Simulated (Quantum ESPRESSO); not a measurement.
## Magnetic state of CrClO from several starts

Aim: find out which collinear order of CrClO costs least.

Program: Quantum ESPRESSO 7.5. Level of theory: PBE with U = 3.5 eV on Cr d (ortho-atomic projectors); plane waves with GBRV 1.5 PBE potentials, no spin-orbit coupling. Results are calculated unless marked as measured.

## Step 1: The starting structure

It takes space group Pmmn (No. 59, orthorhombic). Conventional cell: a = 3.190 Å, b = 3.867 Å, c = 7.952 Å, α = 90.00°, β = 90.00°, γ = 90.00°. Nearest to Cr lie 4 O at 1.98 to 2.03 Å and 2 Cl at 2.32 Å. Nearest to Cl lie 2 Cr at 2.32 Å. Nearest to O lie 4 Cr at 1.98 to 2.03 Å. Farther neighbours and most contacts between anions are not listed.

Coordinates:

```cif
data_structure
_symmetry_space_group_name_H-M 'P 1'
_symmetry_Int_Tables_number 1
_cell_length_a 3.1901
_cell_length_b 3.8666
_cell_length_c 7.9525
_cell_angle_alpha 90.000
_cell_angle_beta 90.000
_cell_angle_gamma 90.000
_cell_volume 98.09
loop_
_atom_site_label
_atom_site_type_symbol
_atom_site_fract_x
_atom_site_fract_y
_atom_site_fract_z
_atom_site_occupancy
Cr1 Cr 0.00000 0.00000 0.10604 1
Cr2 Cr 0.50000 0.50000 0.89396 1
Cl3 Cl 0.00000 0.50000 0.68142 1
Cl4 Cl 0.50000 0.00000 0.31858 1
O5 O 0.50000 0.00000 0.94782 1
O6 O 0.00000 0.50000 0.05218 1
```

The cell comes from Materials Project 2023-11-01, a database of computed structures, and need not be the stable phase.

## Step 2: Run 1, typed as ferro ++

The signs are those of the starting moments on the seeded atoms, the atoms that are given a moment.

Input file pw.in:

```
&CONTROL
  calculation = 'scf'
  prefix = 'pwscf'
  outdir = './tmp'
  pseudo_dir = './pseudo'
  disk_io = 'nowf'
/
&SYSTEM
  ibrav = 0
  celldm(1) = 8
  nat = 6
  ntyp = 3
  ecutwfc = 40
  ecutrho = 280
  nbnd = 40
  occupations = 'smearing'
  smearing = 'fd'
  degauss = 0.00367493
  nspin = 2
  starting_magnetization(1) = 0.2143
  starting_magnetization(2) = 0
  starting_magnetization(3) = 0
/
&ELECTRONS
  conv_thr = 1.2d-08
  electron_maxstep = 150
  mixing_beta = 0.3
/
ATOMIC_SPECIES
Cr     51.9961 cr_pbe_v1.5.uspp.F.UPF
Cl     35.4500 cl_pbe_v1.4.uspp.F.UPF
O      15.9990 o_pbe_v1.2.uspp.F.UPF
CELL_PARAMETERS alat
   0.7535461548307    0.0000000000000    0.0000000000000
   0.0000000000000    0.9133425581106    0.0000000000000
   0.0000000000000    0.0000000000000    1.8784965310651
ATOMIC_POSITIONS crystal
Cr      0.0000000000    0.0000000000    0.1060403200
Cr      0.5000000000    0.5000000000    0.8939596800
Cl      0.0000000000    0.5000000000    0.6814219400
Cl      0.5000000000    0.0000000000    0.3185780600
O       0.5000000000    0.0000000000    0.9478179000
O       0.0000000000    0.5000000000    0.0521821000
K_POINTS automatic
8 6 4 0 0 0
HUBBARD {ortho-atomic}
U Cr-3d 3.5000
```

Started as:

```bash
OMP_NUM_THREADS=1 mpirun -n 4 pw.x -nk 4 -in pw.in > pw.out
```

Log:

```text
Program PWSCF v.7.5 starts

     Message from routine setup:
     using ibrav=0 with symmetry is DISCOURAGED, use correct ibrav instead

     K-points division:     npool     =       4
     Subspace diagonalization in iterative solution of the eigenvalue problem:

     G-vector sticks info
     --------------------
     sticks:   dense  smooth     PW     G-vecs:    dense   smooth      PW
     Sum         983     565    173                52363    22633    3901

     Using Slab Decomposition

     bravais-lattice index     =            0
     lattice parameter (alat)  =       8.0000  a.u.
     unit-cell volume          =     661.9481 (a.u.)^3
     number of atoms/cell      =            6
     number of atomic types    =            3
     number of electrons       =        54.00
     number of Kohn-Sham states=           40
     kinetic-energy cutoff     =      40.0000  Ry
     charge density cutoff     =     280.0000  Ry
     scf convergence threshold =      1.2E-08
     mixing beta               =       0.3000
     number of iterations used =            8  plain     mixing
     Exchange-correlation= SLA  PW   PBE  PBE
                           (   1   4   3   4   0   0   0)
     Hubbard projectors: ortho-atomic
     Hubbard parameters of DFT+U (Dudarev formulation) in eV:
     U(Cr-3d) =  3.5000

     Internal variables: lda_plus_u =T, lda_plus_u_kind = 0

     Internal variables: orbital_resolved =F, hub_pot_fix =F, apply_U = F

     celldm(1)=   8.000000  celldm(2)=   0.000000  celldm(3)=   0.000000
     celldm(4)=   0.000000  celldm(5)=   0.000000  celldm(6)=   0.000000

     crystal axes: (cart. coord. in units of alat)
               a(1) = (   0.753546   0.000000   0.000000 )
               a(2) = (   0.000000   0.913343   0.000000 )
               a(3) = (   0.000000   0.000000   1.878497 )

     reciprocal axes: (cart. coord. in units 2 pi/alat)
               b(1) = (  1.327059  0.000000  0.000000 )
               b(2) = (  0.000000  1.094879  0.000000 )
               b(3) = (  0.000000  0.000000  0.532341 )

     PseudoPot. # 1 for Cr read from file:
     cr_pbe_v1.5.uspp.F.UPF
     Pseudo is Ultrasoft + core correction, Zval = 14.0
     Generated by new atomic code, or converted to UPF format
     Using radial grid of  857 points,  6 beta functions with:
                l(1) =   0
                l(2) =   0
                l(3) =   1
                l(4) =   1
                l(5) =   2
                l(6) =   2
     Q(r) pseudized with  8 coefficients,  rinner =    0.950   0.950   0.950
                                                       0.950   0.950

     PseudoPot. # 2 for Cl read from file:
     cl_pbe_v1.4.uspp.F.UPF
     Pseudo is Ultrasoft + core correction, Zval =  7.0
     Generated by new atomic code, or converted to UPF format
     Using radial grid of  909 points,  6 beta functions with:
                l(1) =   0
                l(2) =   0
                l(3) =   1
                l(4) =   1
                l(5) =   2
                l(6) =   2
     Q(r) pseudized with  8 coefficients,  rinner =    1.300   1.300   1.300
                                                       1.300   1.300

     PseudoPot. # 3 for O  read from file:
     o_pbe_v1.2.uspp.F.UPF
     Pseudo is Ultrasoft + core correction, Zval =  6.0
     Generated by new atomic code, or converted to UPF format
     Using radial grid of  737 points,  5 beta functions with:
                l(1) =   0
                l(2) =   0
                l(3) =   1
                l(4) =   1
                l(5) =   2
     Q(r) pseudized with  8 coefficients,  rinner =    0.900   0.900   0.900
                                                       0.900   0.900

     atomic species   valence    mass     pseudopotential
     Cr               14.00    51.99610     Cr( 1.00)
     Cl                7.00    35.45000     Cl( 1.00)
     O                 6.00    15.99900     O ( 1.00)

     Starting magnetic structure
     atomic species   magnetization
     Cr              0.214
     Cl              0.000
     O               0.000

      8 Sym. Ops., with inversion, found ( 4 have fractional translation)

   Cartesian axes

     site n.     atom                  positions (alat units)
         1        Cr     tau(   1) = (   0.0000000   0.0000000   0.1991964  )
         2        Cr     tau(   2) = (   0.3767731   0.4566713   1.6793002  )
         3        Cl     tau(   3) = (   0.0000000   0.4566713   1.2800488  )
         4        Cl     tau(   4) = (   0.3767731   0.0000000   0.5984478  )
         5        O      tau(   5) = (   0.3767731   0.0000000   1.7804726  )
         6        O      tau(   6) = (   0.0000000   0.4566713   0.0980239  )

     number of k points=    60  Fermi-Dirac smearing, width (Ry)=  0.0037
                       cart. coord. in units 2pi/alat
        k(    1) = (   0.0000000   0.0000000   0.0000000), wk =   0.0052083
        k(    2) = (   0.0000000   0.0000000   0.1330852), wk =   0.0104167
        k(    3) = (   0.0000000   0.0000000  -0.2661703), wk =   0.0052083
        k(    4) = (   0.0000000   0.1824799   0.0000000), wk =   0.0104167
        k(    5) = (   0.0000000   0.1824799   0.1330852), wk =   0.0208333
        [... 55 further k-points ...]

     Dense  grid:    52363 G-vectors     FFT dimensions: (  36,  40,  81)

     Smooth grid:    22633 G-vectors     FFT dimensions: (  30,  30,  64)

     Check: negative core charge=   -0.000005
     Generating pointlists ...
     new r_m :   0.1929 (alat units)  1.5436 (a.u.) for type    1
     new r_m :   0.2264 (alat units)  1.8116 (a.u.) for type    2
     new r_m :   0.1929 (alat units)  1.5436 (a.u.) for type    3

     Initial potential from superposition of free atoms

     starting charge      52.0000, renormalised to      54.0000

     negative rho (up, down):  1.685E-02 1.641E-02

     STARTING HUBBARD OCCUPATIONS:

     =================== HUBBARD OCCUPATIONS ===================
     ------------------------ ATOM    1 ------------------------
     Tr[ns(  1)] (up, down, total) =   3.40000  0.00000  3.40000
     Atomic magnetic moment for atom   1 =   3.40000
     [... lines left out ...]
     ------------------------ ATOM    2 ------------------------
     Tr[ns(  2)] (up, down, total) =   3.40000  0.00000  3.40000
     Atomic magnetic moment for atom   2 =   3.40000
     [... lines left out ...]
     Number of occupied Hubbard levels =    6.8000

     Atomic wfc used for Hubbard projectors are orthogonalized

     Starting wfcs are   36 randomized atomic wfcs +    4 random wfcs

     Self-consistent Calculation

     iteration #  1     ecut=    40.00 Ry     beta= 0.30
     Davidson diagonalization with overlap
     ethr =  1.00E-02,  avg # of iterations =  6.1

     =================== HUBBARD OCCUPATIONS ===================
     ------------------------ ATOM    1 ------------------------
     Tr[ns(  1)] (up, down, total) =   3.45933  0.35222  3.81155
     Atomic magnetic moment for atom   1 =   3.10711
     [... lines left out ...]
     ------------------------ ATOM    2 ------------------------
     Tr[ns(  2)] (up, down, total) =   3.45933  0.35222  3.81155
     Atomic magnetic moment for atom   2 =   3.10711
     [... lines left out ...]
     Number of occupied Hubbard levels =    7.6231

     negative rho (up, down):  1.544E-02 1.777E-02

     total energy              =    -482.01675697 Ry
     estimated scf accuracy    <       1.48124405 Ry

     total magnetization       =     6.00 Bohr mag/cell
     absolute magnetization    =     6.54 Bohr mag/cell

     iteration #  2     ecut=    40.00 Ry     beta= 0.30
     Davidson diagonalization with overlap
     ethr =  2.74E-03,  avg # of iterations =  2.2

     negative rho (up, down):  1.464E-02 1.867E-02

     total energy              =    -482.28372026 Ry
     estimated scf accuracy    <       0.11747591 Ry

     total magnetization       =     6.00 Bohr mag/cell
     absolute magnetization    =     6.44 Bohr mag/cell

     iteration #  3     ecut=    40.00 Ry     beta= 0.30
     Davidson diagonalization with overlap
     ethr =  2.18E-04,  avg # of iterations =  4.8

     negative rho (up, down):  1.443E-02 1.963E-02

     total energy              =    -482.30810645 Ry
     estimated scf accuracy    <       0.03706065 Ry

     total magnetization       =     6.00 Bohr mag/cell
     absolute magnetization    =     6.50 Bohr mag/cell

     [... further iterations left out ...]

     iteration # 10     ecut=    40.00 Ry     beta= 0.30
     Davidson diagonalization with overlap
     ethr =  3.95E-09,  avg # of iterations =  3.7

     negative rho (up, down):  1.419E-02 2.179E-02

     total energy              =    -482.32060366 Ry
     estimated scf accuracy    <       0.00000397 Ry

     total magnetization       =     6.00 Bohr mag/cell
     absolute magnetization    =     6.48 Bohr mag/cell

     iteration # 11     ecut=    40.00 Ry     beta= 0.30
     Davidson diagonalization with overlap
     ethr =  3.95E-09,  avg # of iterations =  2.0

     negative rho (up, down):  1.419E-02 2.179E-02

     total energy              =    -482.32060523 Ry
     estimated scf accuracy    <       0.00000017 Ry

     total magnetization       =     6.00 Bohr mag/cell
     absolute magnetization    =     6.47 Bohr mag/cell

     iteration # 12     ecut=    40.00 Ry     beta= 0.30
     Davidson diagonalization with overlap
     ethr =  3.07E-10,  avg # of iterations =  2.6

     negative rho (up, down):  1.419E-02 2.179E-02

     total energy              =    -482.32060564 Ry
     estimated scf accuracy    <       0.00000003 Ry

     total magnetization       =     6.00 Bohr mag/cell
     absolute magnetization    =     6.47 Bohr mag/cell

     iteration # 13     ecut=    40.00 Ry     beta= 0.30
     Davidson diagonalization with overlap
     ethr =  5.21E-11,  avg # of iterations =  2.1

     negative rho (up, down):  1.419E-02 2.179E-02

     Magnetic moment per site  (integrated on atomic sphere of radius R)
     atom   1 (R=0.193)  charge= 10.8765  magn=  2.5120
     atom   2 (R=0.193)  charge= 10.8765  magn=  2.5120
     atom   3 (R=0.226)  charge=  5.0652  magn= -0.0272
     atom   4 (R=0.226)  charge=  5.0652  magn= -0.0272
     atom   5 (R=0.193)  charge=  5.5070  magn= -0.0488
     atom   6 (R=0.193)  charge=  5.5070  magn= -0.0488

     End of self-consistent calculation

     =================== HUBBARD OCCUPATIONS ===================
     ------------------------ ATOM    1 ------------------------
     Tr[ns(  1)] (up, down, total) =   3.61669  0.54730  4.16399
     Atomic magnetic moment for atom   1 =   3.06938
     [... lines left out ...]
     ------------------------ ATOM    2 ------------------------
     Tr[ns(  2)] (up, down, total) =   3.61669  0.54730  4.16399
     Atomic magnetic moment for atom   2 =   3.06938
     [... lines left out ...]
     Number of occupied Hubbard levels =    8.3280

     Number of k-points >= 100: set verbosity='high' to print the bands.

     the Fermi energy is     6.8407 ev

!    total energy              =    -482.32060599 Ry
     estimated scf accuracy    <          7.3E-09 Ry
     smearing contrib. (-TS)   =      -0.00000000 Ry
     internal energy E=F+TS    =    -482.32060599 Ry

     The total energy is F=E-TS. E is the sum of the following terms:
     one-electron contribution =    -491.76196592 Ry
     hartree contribution      =     264.42904896 Ry
     xc contribution           =     -78.68822810 Ry
     ewald contribution        =    -176.53968915 Ry
     Hubbard energy            =       0.24022822 Ry

     total magnetization       =     6.00 Bohr mag/cell
     absolute magnetization    =     6.47 Bohr mag/cell

     convergence has been achieved in  13 iterations

=------------------------------------------------------------------------------=
   JOB DONE.
=------------------------------------------------------------------------------=
```

Elapsed: 68 s, on 4 MPI ranks of Arm Neoverse V2, shared host; peak memory 0.82 GiB; 4.5 min of CPU time.

Spin moment in the atom's sphere by atom:

| atom | spin moment in the atom's sphere (μB) |
| --- | --- |
| Cr1 | 2.51 |
| Cr2 | 2.51 |
| Cl3 | -0.03 |
| Cl4 | -0.03 |
| O5 | -0.05 |
| O6 | -0.05 |

Numbers from this step:

- smearing term TS: 3.39e-10 eV
- magnetization: 6 μB
- absolute magnetization: 6.473 μB
- final state: ferromagnetic

Spin density in the ac plane at fractional y = 0.000, with atoms of Cr and Cl and O within 0.2 Å of it.

Ten even steps from '0' (-0.1 e/Å³) to '9' (3.4 e/Å³), each cell a mean:
```
00000000000000
00000000000000
00000000000000
00000000000000
00000000000000
00000000000000
00000000000000
00000000000000
00000000000000
00000000000000
00000000000000
00000000000000
00000000000000
00000000000000
00000000000000
00000000000000
00000000000000
00000000000000
00000000000000
31000000000002
93110000000124
97410000000258
72000000000003
21000000000001
```
Columns run along a (3.2 Å), rows up along c (8.0 Å). Atoms in or near the plane, at fractional coordinates: Cr at (0.00, 0.11), Cl at (0.50, 0.32), O at (0.50, 0.95).

Valence density in the ac plane at fractional y = 0.000, with atoms of Cr and Cl and O within 0.2 Å of it. It is the smooth field of the valence electrons, not physical close to the nuclei.

Ten steps, logarithmic in the rise over the least value, from '_' (0 e/Å³) to '@' (12 e/Å³), each cell a mean:
```
----====++##%%%%%%##++====--
------==++##%%%%%%##++==----
------====**####**++==------
----------====++====--------
----------------------------
----------------------------
----------------------------
----------------------------
----------------------------
----------------------------
----------------------------
----------------------------
----------------------------
--------======++======------
------==++++******++====----
----====++**++==++**++==----
----==++****==__++**++====--
----====++****++****++====--
==========++++++++++========
####++==================**##
@@@@%%++==----------==**%%@@
%%@@@@**==--------====##@@@@
@@@@##++==============++##@@
**++====++++******++====++++
```
Columns run along a (3.2 Å), rows up along c (8.0 Å). Atoms in or near the plane, at fractional coordinates: Cr at (0.00, 0.11), Cl at (0.50, 0.32), O at (0.50, 0.95).

(Continued in part 2 of 3.)

[Logs and program files are shortened in this print: banners, set-up blocks, solver, clock and traceback lines can be left out without a mark of their own.]

[Logs are printed without paths, hosts, clocks, repeated set-up lines and the standing remarks that a program may print on its own settings, such as how far it seeks lower states.]

[Hosts, paths, dates, database ids (printed as entryN), source tags and the programs' standing remarks are cut or masked in the printed files.]

[Where a cell is said to come from a database of computed structures, the database is the Materials Project.]
